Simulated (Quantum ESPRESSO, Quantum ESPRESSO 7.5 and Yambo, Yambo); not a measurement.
# PbSe (Clausthalite): G0W0 with Yambo, start to end

Aim: the G0W0 gap of PbSe (Clausthalite) on PBE, step by step.

Program: Quantum ESPRESSO 7.5 and Yambo 5.3.0. Level of theory: PBE and many-body steps on it, plane waves. Results are calculated unless marked as measured.

## (1) The structure

It takes space group Fm-3m (No. 225, cubic). The conventional cell has a = 6.121 Å, b = 6.121 Å, c = 6.121 Å, α = 90.00°, β = 90.00°, γ = 90.00°. Nearest to Pb lie 6 Se at 3.06 Å. Se has 6 Pb at 3.06 Å nearest. Farther neighbours and most contacts between anions are not listed.

The cell and positions come from the Crystallography Open Database and are kept as given unless a step says otherwise. Spin-orbit coupling is left out unless a step names it.

## (2) Ground state

This step: Quantum ESPRESSO 7.5; DFT, PBE, plane waves, norm-conserving pseudopotentials.

The ground-state density comes first.

File pw.in:

```
&control
  calculation = 'scf'
  prefix = 'x'
  outdir = 'o'
  pseudo_dir = 'pseudo'
/
&system
  ibrav = 0
  nat = 2
  ntyp = 2
  ecutwfc = 104.0
  nbnd = 28
  force_symmorphic = .true.
/
&electrons
  conv_thr = 1e-10
  electron_maxstep = 80
  mixing_beta = 0.5
/
ATOMIC_SPECIES
  Pb 207.2 Pb.upf
  Se 78.971 Se.upf
CELL_PARAMETERS angstrom
  -0.0000000000 3.0606500000 3.0606500000
  3.0606500000 -0.0000000000 3.0606500000
  3.0606500000 3.0606500000 -0.0000000000
ATOMIC_POSITIONS crystal
  Pb 0.0000000000 0.0000000000 0.0000000000
  Se 0.5000000000 0.5000000000 0.5000000000
K_POINTS automatic
  6 6 6 0 0 0
```

On the command line:

```sh
$ OMP_NUM_THREADS=1 mpirun -n 8 pw.x -nk 8 -in pw.in > pw.out
```

Output:

```text
Program PWSCF v.7.5 starts

     This program is part of the open-source Quantum ESPRESSO suite
     for quantum simulation of materials; please cite
         "P. Giannozzi et al., J. Phys.:Condens. Matter 21 395502 (2009);
         "P. Giannozzi et al., J. Phys.:Condens. Matter 29 465901 (2017);
         "P. Giannozzi et al., J. Chem. Phys. 152 154105 (2020);
     in publications or presentations arising from this work. More details at
     Message from routine setup:
     using ibrav=0 with symmetry is DISCOURAGED, use correct ibrav instead

     G-vector sticks info

     bravais-lattice index     =            0
     lattice parameter (alat)  =       8.1795  a.u.
     unit-cell volume          =     386.9614 (a.u.)^3
     number of atoms/cell      =            2
     number of atomic types    =            2
     number of electrons       =        46.00
     number of Kohn-Sham states=           28
     kinetic-energy cutoff     =     104.0000  Ry
     charge density cutoff     =     416.0000  Ry
     scf convergence threshold =      1.0E-10
     mixing beta               =       0.5000
     number of iterations used =            8  plain     mixing
     Exchange-correlation= PBE
                           (   1   4   3   4   0   0   0)

     celldm(1)=   8.179515  celldm(2)=   0.000000  celldm(3)=   0.000000
     celldm(4)=   0.000000  celldm(5)=   0.000000  celldm(6)=   0.000000

     crystal axes: (cart. coord. in units of alat)
               a(1) = (  -0.000000   0.707107   0.707107 )
               a(2) = (   0.707107  -0.000000   0.707107 )
               a(3) = (   0.707107   0.707107  -0.000000 )

     reciprocal axes: (cart. coord. in units 2 pi/alat)
               b(1) = ( -0.707107  0.707107  0.707107 )
               b(2) = (  0.707107 -0.707107  0.707107 )
               b(3) = (  0.707107  0.707107 -0.707107 )
     Pseudo is Norm-conserving + core correction, Zval = 22.0
     Generated using ONCVPSP code by D. R. Hamann
     Using radial grid of 1692 points,  7 beta functions with:
     Pseudo is Norm-conserving + core correction, Zval = 24.0
     Generated using ONCVPSP code by D. R. Hamann
     Using radial grid of 1214 points,  6 beta functions with:
     Pb               22.00   207.20000     Pb( 1.00)
     Se               24.00    78.97100     Se( 1.00)

     48 Sym. Ops., with inversion, found

   Cartesian axes

     site n.     atom                  positions (alat units)
         1        Pb     tau(   1) = (   0.0000000   0.0000000   0.0000000  )
         2        Se     tau(   2) = (   0.7071068   0.7071068   0.7071068  )

     number of k points=    16
                       cart. coord. in units 2pi/alat
        k(    1) = (   0.0000000   0.0000000   0.0000000), wk =   0.0092593
        k(    2) = (   0.1178511   0.1178511  -0.1178511), wk =   0.0740741
        k(    3) = (   0.2357023   0.2357023  -0.2357023), wk =   0.0740741
        k(    4) = (  -0.3535534  -0.3535534   0.3535534), wk =   0.0370370
        k(    5) = (   0.2357023   0.0000000  -0.0000000), wk =   0.0555556
        k(    6) = (   0.3535534   0.1178511  -0.1178511), wk =   0.2222222
        k(    7) = (  -0.2357023  -0.4714045   0.4714045), wk =   0.2222222
        k(    8) = (  -0.1178511  -0.3535534   0.3535534), wk =   0.2222222
        k(    9) = (   0.0000000  -0.2357023   0.2357023), wk =   0.1111111
        k(   10) = (   0.4714045   0.0000000  -0.0000000), wk =   0.0555556
     [... 4 further rows ...]
        k(   15) = (  -0.1178511  -0.3535534   0.5892557), wk =   0.2222222
        k(   16) = (  -0.7071068   0.2357023   0.0000000), wk =   0.1111111

     Dense  grid:    55369 G-vectors     FFT dimensions: (  54,  54,  54)

     Initial potential from superposition of free atoms

     starting charge      45.9978, renormalised to      46.0000
     Starting wfcs are   26 randomized atomic wfcs +    2 random wfcs

     per-process dynamical memory:    41.3 Mb

     Self-consistent Calculation

     iteration #  1     ecut=   104.00 Ry     beta= 0.50

     Threshold (ethr) on eigenvalues was too large:
     Diagonalizing with lowered threshold

     total energy              =   -1096.16120318 Ry
     estimated scf accuracy    <       0.07404209 Ry

     iteration #  2     ecut=   104.00 Ry     beta= 0.50

     total energy              =   -1096.17971257 Ry
     estimated scf accuracy    <       0.00835447 Ry

     iteration #  3     ecut=   104.00 Ry     beta= 0.50

     total energy              =   -1096.18146418 Ry
     estimated scf accuracy    <       0.00068378 Ry

     iteration #  4     ecut=   104.00 Ry     beta= 0.50

     total energy              =   -1096.18153793 Ry
     estimated scf accuracy    <       0.00003379 Ry

     iteration #  5     ecut=   104.00 Ry     beta= 0.50

     total energy              =   -1096.18154007 Ry
     estimated scf accuracy    <       0.00002692 Ry

     iteration #  6     ecut=   104.00 Ry     beta= 0.50

     total energy              =   -1096.18154444 Ry
     estimated scf accuracy    <       0.00000009 Ry

     iteration #  7     ecut=   104.00 Ry     beta= 0.50

     total energy              =   -1096.18154449 Ry
     estimated scf accuracy    <       0.00000006 Ry

     iteration #  8     ecut=   104.00 Ry     beta= 0.50

     total energy              =   -1096.18154450 Ry
     estimated scf accuracy    <          2.0E-09 Ry

     iteration #  9     ecut=   104.00 Ry     beta= 0.50

     End of self-consistent calculation

          k = 0.0000 0.0000 0.0000 (  6879 PWs)   bands (ev):

  -196.7045-136.1827-136.1827-136.1827-128.8479 -70.5358 -70.5358 -70.5358
   -36.3532 -36.3532 -36.3513 -36.3513 -36.3513  -5.9442  -5.9442  -5.9442
    -5.9403  -5.9403  -2.6984   4.5885   9.0191   9.0191   9.0191  15.6108
    15.6108  15.6108  17.4276  17.4276

          k = 0.1179 0.1179-0.1179 (  6928 PWs)   bands (ev):

  -196.7045-136.1827-136.1827-136.1827-128.8479 -70.5359 -70.5358 -70.5358
   -36.3532 -36.3532 -36.3513 -36.3513 -36.3513  -5.9473  -5.9473  -5.9432
    -5.9352  -5.9352  -2.4916   3.9323   9.0918   9.0918   9.4696  14.0323
    14.5608  14.5608  17.2315  18.0070

          k = 0.2357 0.2357-0.2357 (  6952 PWs)   bands (ev):

  -196.7045-136.1827-136.1827-136.1827-128.8479 -70.5359 -70.5359 -70.5359
   -36.3532 -36.3532 -36.3513 -36.3512 -36.3512  -5.9594  -5.9594  -5.9418
    -5.9189  -5.9189  -1.9786   2.7264   9.2882   9.2882  10.2250  12.2436
    13.1815  13.1815  17.9992  19.4646

          k =-0.3536-0.3536 0.3536 (  6934 PWs)   bands (ev):

     [... further k-points ...]

     highest occupied, lowest unoccupied level (ev):    10.8961   11.1937

!    total energy              =   -1096.18154450 Ry
     estimated scf accuracy    <          7.2E-11 Ry

     The total energy is the sum of the following terms:
     one-electron contribution =    -849.94194554 Ry
     hartree contribution      =     399.07013834 Ry
     xc contribution           =    -125.69271704 Ry
     ewald contribution        =    -519.61702027 Ry

     convergence has been achieved in   9 iterations

     XML data file, charge density, pseudopotentials, collected wavefunctions

=------------------------------------------------------------------------------=
   JOB DONE.
=------------------------------------------------------------------------------=
```

Elapsed: 9.7 s, on 8 MPI ranks of Arm Neoverse V2, shared host; peak memory 0.72 GiB; 77 s of CPU time.

Numbers from this step:

```
total energy               : -14914.3097 eV
gap                        : 0.2975 eV
k of the valence top       : 0, 0, -0.5
k of the conduction bottom : 0, 0, -0.5
least direct gap           : 0.2975 eV
```

The gap is direct, at (0.000, 0.000, -0.500).

## (3) Bands along the symmetry lines

Levels along a band path, at the cheap level, show where the edges lie and whether the meshes to come will hold them.

File pw.in:

```
&control
  calculation = 'bands'
  prefix = 'x'
  outdir = 'o'
  pseudo_dir = 'pseudo'
/
&system
  ibrav = 0
  nat = 2
  ntyp = 2
  ecutwfc = 104.0
  nbnd = 29
  force_symmorphic = .true.
/
&electrons
  conv_thr = 1e-9
  electron_maxstep = 80
  diago_full_acc = .true.
  diago_thr_init = 5e-6
/
ATOMIC_SPECIES
  Pb 207.2 Pb.upf
  Se 78.971 Se.upf
CELL_PARAMETERS angstrom
  -0.0000000000 3.0606500000 3.0606500000
  3.0606500000 -0.0000000000 3.0606500000
  3.0606500000 3.0606500000 -0.0000000000
ATOMIC_POSITIONS crystal
  Pb 0.0000000000 0.0000000000 0.0000000000
  Se 0.5000000000 0.5000000000 0.5000000000
K_POINTS crystal
  50
  0.00000000 0.00000000 0.00000000 1
  0.06250000 0.00000000 0.06250000 1
  0.12500000 0.00000000 0.12500000 1
  0.18750000 0.00000000 0.18750000 1
  0.25000000 0.00000000 0.25000000 1
  0.31250000 0.00000000 0.31250000 1
  0.37500000 0.00000000 0.37500000 1
  0.43750000 0.00000000 0.43750000 1
  0.50000000 0.00000000 0.50000000 1
  0.51562500 0.03125000 0.51562500 1
  0.53125000 0.06250000 0.53125000 1
  0.54687500 0.09375000 0.54687500 1
  0.56250000 0.12500000 0.56250000 1
  0.57812500 0.15625000 0.57812500 1
  0.59375000 0.18750000 0.59375000 1
  0.60937500 0.21875000 0.60937500 1
  0.62500000 0.25000000 0.62500000 1
  0.37500000 0.37500000 0.75000000 1
  0.32812500 0.32812500 0.65625000 1
  0.28125000 0.28125000 0.56250000 1
  0.23437500 0.23437500 0.46875000 1
  0.18750000 0.18750000 0.37500000 1
  0.14062500 0.14062500 0.28125000 1
  0.09375000 0.09375000 0.18750000 1
  0.04687500 0.04687500 0.09375000 1
  0.00000000 0.00000000 0.00000000 1
  0.06250000 0.06250000 0.06250000 1
  0.12500000 0.12500000 0.12500000 1
  0.18750000 0.18750000 0.18750000 1
  0.25000000 0.25000000 0.25000000 1
  0.31250000 0.31250000 0.31250000 1
  0.37500000 0.37500000 0.37500000 1
  0.43750000 0.43750000 0.43750000 1
  0.50000000 0.50000000 0.50000000 1
  0.50000000 0.46875000 0.53125000 1
  0.50000000 0.43750000 0.56250000 1
  0.50000000 0.40625000 0.59375000 1
  0.50000000 0.37500000 0.62500000 1
  0.50000000 0.34375000 0.65625000 1
  0.50000000 0.31250000 0.68750000 1
  0.50000000 0.28125000 0.71875000 1
  0.50000000 0.25000000 0.75000000 1
  0.50000000 0.21875000 0.71875000 1
  0.50000000 0.18750000 0.68750000 1
  0.50000000 0.15625000 0.65625000 1
  0.50000000 0.12500000 0.62500000 1
  0.50000000 0.09375000 0.59375000 1
  0.50000000 0.06250000 0.56250000 1
  0.50000000 0.03125000 0.53125000 1
  0.50000000 0.00000000 0.50000000 1
```

Output:

```text
[banner, memory and clock lines left out]
Program PWSCF v.7.5 starts

     Atomic positions and unit cell read from directory:
     o/x.save/

     Message from routine setup:
     using ibrav=0 with symmetry is DISCOURAGED, use correct ibrav instead

     G-vector sticks info

     bravais-lattice index     =            0
     lattice parameter (alat)  =       8.1795  a.u.
     unit-cell volume          =     386.9614 (a.u.)^3
     number of atoms/cell      =            2
     number of atomic types    =            2
     number of electrons       =        46.00
     number of Kohn-Sham states=           29
     kinetic-energy cutoff     =     104.0000  Ry
     charge density cutoff     =     416.0000  Ry
     Exchange-correlation= PBE
                           (   1   4   3   4   0   0   0)

     celldm(1)=   8.179515  celldm(2)=   0.000000  celldm(3)=   0.000000
     celldm(4)=   0.000000  celldm(5)=   0.000000  celldm(6)=   0.000000

     crystal axes: (cart. coord. in units of alat)
               a(1) = (  -0.000000   0.707107   0.707107 )
               a(2) = (   0.707107  -0.000000   0.707107 )
               a(3) = (   0.707107   0.707107  -0.000000 )

     reciprocal axes: (cart. coord. in units 2 pi/alat)
               b(1) = ( -0.707107  0.707107  0.707107 )
               b(2) = (  0.707107 -0.707107  0.707107 )
               b(3) = (  0.707107  0.707107 -0.707107 )
     Pseudo is Norm-conserving + core correction, Zval = 22.0
     Generated using ONCVPSP code by D. R. Hamann
     Using radial grid of 1692 points,  7 beta functions with:
     Pseudo is Norm-conserving + core correction, Zval = 24.0
     Generated using ONCVPSP code by D. R. Hamann
     Using radial grid of 1214 points,  6 beta functions with:
     Pb               22.00   207.20000     Pb( 1.00)
     Se               24.00    78.97100     Se( 1.00)

     48 Sym. Ops., with inversion, found

   Cartesian axes

     site n.     atom                  positions (alat units)
         1        Pb     tau(   1) = (   0.0000000   0.0000000   0.0000000  )
         2        Se     tau(   2) = (   0.7071068   0.7071068   0.7071068  )

     number of k points=    50
                       cart. coord. in units 2pi/alat
        k(    1) = (   0.0000000   0.0000000   0.0000000), wk =   0.0400000
        k(    2) = (   0.0000000   0.0883883   0.0000000), wk =   0.0400000
        k(    3) = (   0.0000000   0.1767767   0.0000000), wk =   0.0400000
[...]
[... 38 further rows ...]
        k(   49) = (   0.0441942   0.7071068   0.0000000), wk =   0.0400000
        k(   50) = (   0.0000000   0.7071068   0.0000000), wk =   0.0400000

     Dense  grid:    55369 G-vectors     FFT dimensions: (  54,  54,  54)

     The potential is recalculated from file :
     o/x.save/charge-density

     Starting wfcs are   26 randomized atomic wfcs +    3 random wfcs

     Band Structure Calculation

     End of band structure calculation

          k = 0.0000 0.0000 0.0000 (  6879 PWs)   bands (ev):

  -196.7043-136.1826-136.1826-136.1826-128.8480 -70.5359 -70.5359 -70.5359
   -36.3531 -36.3531 -36.3512 -36.3512 -36.3512  -5.9442  -5.9442  -5.9442
    -5.9403  -5.9403  -2.6984   4.5885   9.0191   9.0191   9.0191  15.6108
    15.6108  15.6108  17.4276  17.4276  17.4276

          k = 0.0000 0.0884 0.0000 (  6907 PWs)   bands (ev):

  -196.7043-136.1826-136.1826-136.1826-128.8480 -70.5359 -70.5359 -70.5359
   -36.3531 -36.3531 -36.3512 -36.3512 -36.3512  -5.9449  -5.9427  -5.9426
[...]
15.5429  15.5429  17.0840  17.7122  17.7122

          k = 0.0000 0.1768 0.0000 (  6923 PWs)   bands (ev):

  -196.7043-136.1826-136.1826-136.1826-128.8480 -70.5359 -70.5359 -70.5359
[...]
15.4629  15.4629  16.4907  18.4244  18.4244

          k =-0.0000 0.2652 0.0000 (  6935 PWs)   bands (ev):

[...]
k = 0.0000 0.4419-0.0000 (  6947 PWs)   bands (ev):

[...]
k =-0.0000 0.5303 0.0000 (  6955 PWs)   bands (ev):

[...]
k = 0.0000 0.6187-0.0000 (  6946 PWs)   bands (ev):

[...]
k = 0.4640 0.4640-0.0000 (  6901 PWs)   bands (ev):

[...]
k = 0.3315 0.3315-0.0000 (  6927 PWs)   bands (ev):

[...]
k = 0.3094 0.7071-0.0000 (  6898 PWs)   bands (ev):

[...]
k = 0.2210 0.7071-0.0000 (  6924 PWs)   bands (ev):

[...]
k = 0.1768 0.7071-0.0000 (  6928 PWs)   bands (ev):

[...]
k = 0.0442 0.7071 0.0000 (  6956 PWs)   bands (ev):

  -196.7043-136.1826-136.1826-136.1826-128.8480 -70.5360 -70.5359 -70.5359
[...]
16.3552  16.5403  16.9219  22.3059  22.6609

          k = 0.0000 0.7071 0.0000 (  6918 PWs)   bands (ev):

  -196.7043-136.1826-136.1826-136.1826-128.8480 -70.5360 -70.5359 -70.5359
   -36.3532 -36.3531 -36.3512 -36.3511 -36.3511  -6.0679  -5.9622  -5.9213
    -5.8997  -5.8997  -1.2656   3.5125   5.9176   7.6646   7.6646  14.6027
    16.5079  16.5079  16.9439  22.2420  22.5506

     XML data file, pseudopotentials, collected wavefunctions
```

Run time: 6.7 s. Hardware: 8 MPI ranks; peak memory 0.61 GiB; 53 s of CPU time.

This step gave:

```yaml
gap: 0.2975 eV
k_of_the_valence_top: 0.5, 0.5, 0.5
k_of_the_conduction_bottom: 0.5, 0.5, 0.5
least_direct_gap: 0.2975 eV
```

The gap is 0.298 eV, as in the run before at this level.

Electronic bands along the path, in eV, zero at the top of the highest filled band:

| point | band 20 | band 21 | band 22 | band 23 | band 24 | band 25 | band 26 | band 27 |
| --- | --- | --- | --- | --- | --- | --- | --- | --- |
| Γ | -6.31 | -1.88 | -1.88 | -1.88 | 4.71 | 4.71 | 4.71 | 6.53 |
| halfway | -7.38 | -2.60 | -2.60 | -1.63 | 2.40 | 4.56 | 4.76 | 4.76 |
| X | -7.38 | -4.98 | -3.23 | -3.23 | 3.71 | 5.61 | 5.61 | 6.05 |
| halfway | -7.60 | -4.87 | -3.10 | -2.99 | 3.86 | 5.10 | 5.33 | 5.88 |
| U | -8.04 | -4.57 | -2.72 | -2.39 | 3.40 | 4.02 | 5.44 | 5.84 |
| jump to K | -8.04 | -4.57 | -2.72 | -2.39 | 3.40 | 4.02 | 5.44 | 5.84 |
| halfway | -7.80 | -2.89 | -1.38 | -0.43 | 1.26 | 2.18 | 4.21 | 7.17 |
| Γ | -6.31 | -1.88 | -1.88 | -1.88 | 4.71 | 4.71 | 4.71 | 6.53 |
| halfway | -7.57 | -1.72 | -1.72 | -1.05 | 2.17 | 2.92 | 2.92 | 6.54 |
| L | -8.80 | -1.47 | -1.47 | 0.00 | 0.30 | 1.70 | 1.70 | 8.56 |
| halfway | -8.47 | -3.25 | -2.87 | -0.82 | 1.40 | 3.43 | 4.11 | 7.63 |
| W | -8.02 | -4.23 | -4.23 | -0.79 | 1.89 | 4.95 | 4.96 | 7.74 |
| halfway | -7.73 | -4.77 | -3.56 | -2.24 | 3.83 | 4.12 | 5.72 | 6.14 |
| X | -7.38 | -4.98 | -3.23 | -3.23 | 3.71 | 5.61 | 5.61 | 6.05 |

The electronic bands as a text plot (rows in eV, shown from -8.0 to 6.3 only):

```
    6.0 | +          ++++ +                                  ++++
    5.4 |  ++     +++++++++                                ++   +
    4.8 |++++++++++    ++  +++       ++++              ++++++  +
    4.2 | +     +++      ++   ++++++++  +++           ++     ++
    3.6 |       ++ ++++++++        ++    +++         ++      + ++
    3.0 |                  +       ++      ++       ++
    2.4 |  ++ ++           +++  +++         +++     +       +
    1.8 |    +              ++++ ++          +++++++   +++++
    1.2 |                     +++              +     ++
    0.6 |                                       + +++
    0.0 |                                       *+**
   -0.6 |                     *****          ***    *******
   -1.1 |  ***              **  *  **      **              **
   -1.7 |**   **           ***** ********************
   -2.3 |  *****         ***     ****               **       **
   -2.9 |       ***********     *                    **        **
   -3.5 |                   ****                      **     ****
   -4.1 |         *        *                            *****
   -4.7 |          ********                                 *****
   -5.3 |
   -5.9 |
   -6.5 |****                        ******
   -7.1 |    ***     *           ****      *
   -7.7 |       ***** ****      *           *              ******
         Γ           X  U|K            Γ         L        W     X
```

(Continued in part 2 of 3.)

[Paths, hosts, dates, memory and timing lines, banners, echoed tables and standing remarks are left out of the program output.]

[Logs are printed without paths, hosts, clocks, repeated set-up lines and the standing remarks that a program may print on its own settings, such as how far it seeks lower states.]

[Runs of the session that timed out or met a known fault of the program may be left out.]

[Hosts, paths, dates, database ids (printed as entryN), source tags and the programs' standing remarks are cut or masked in the printed files.]
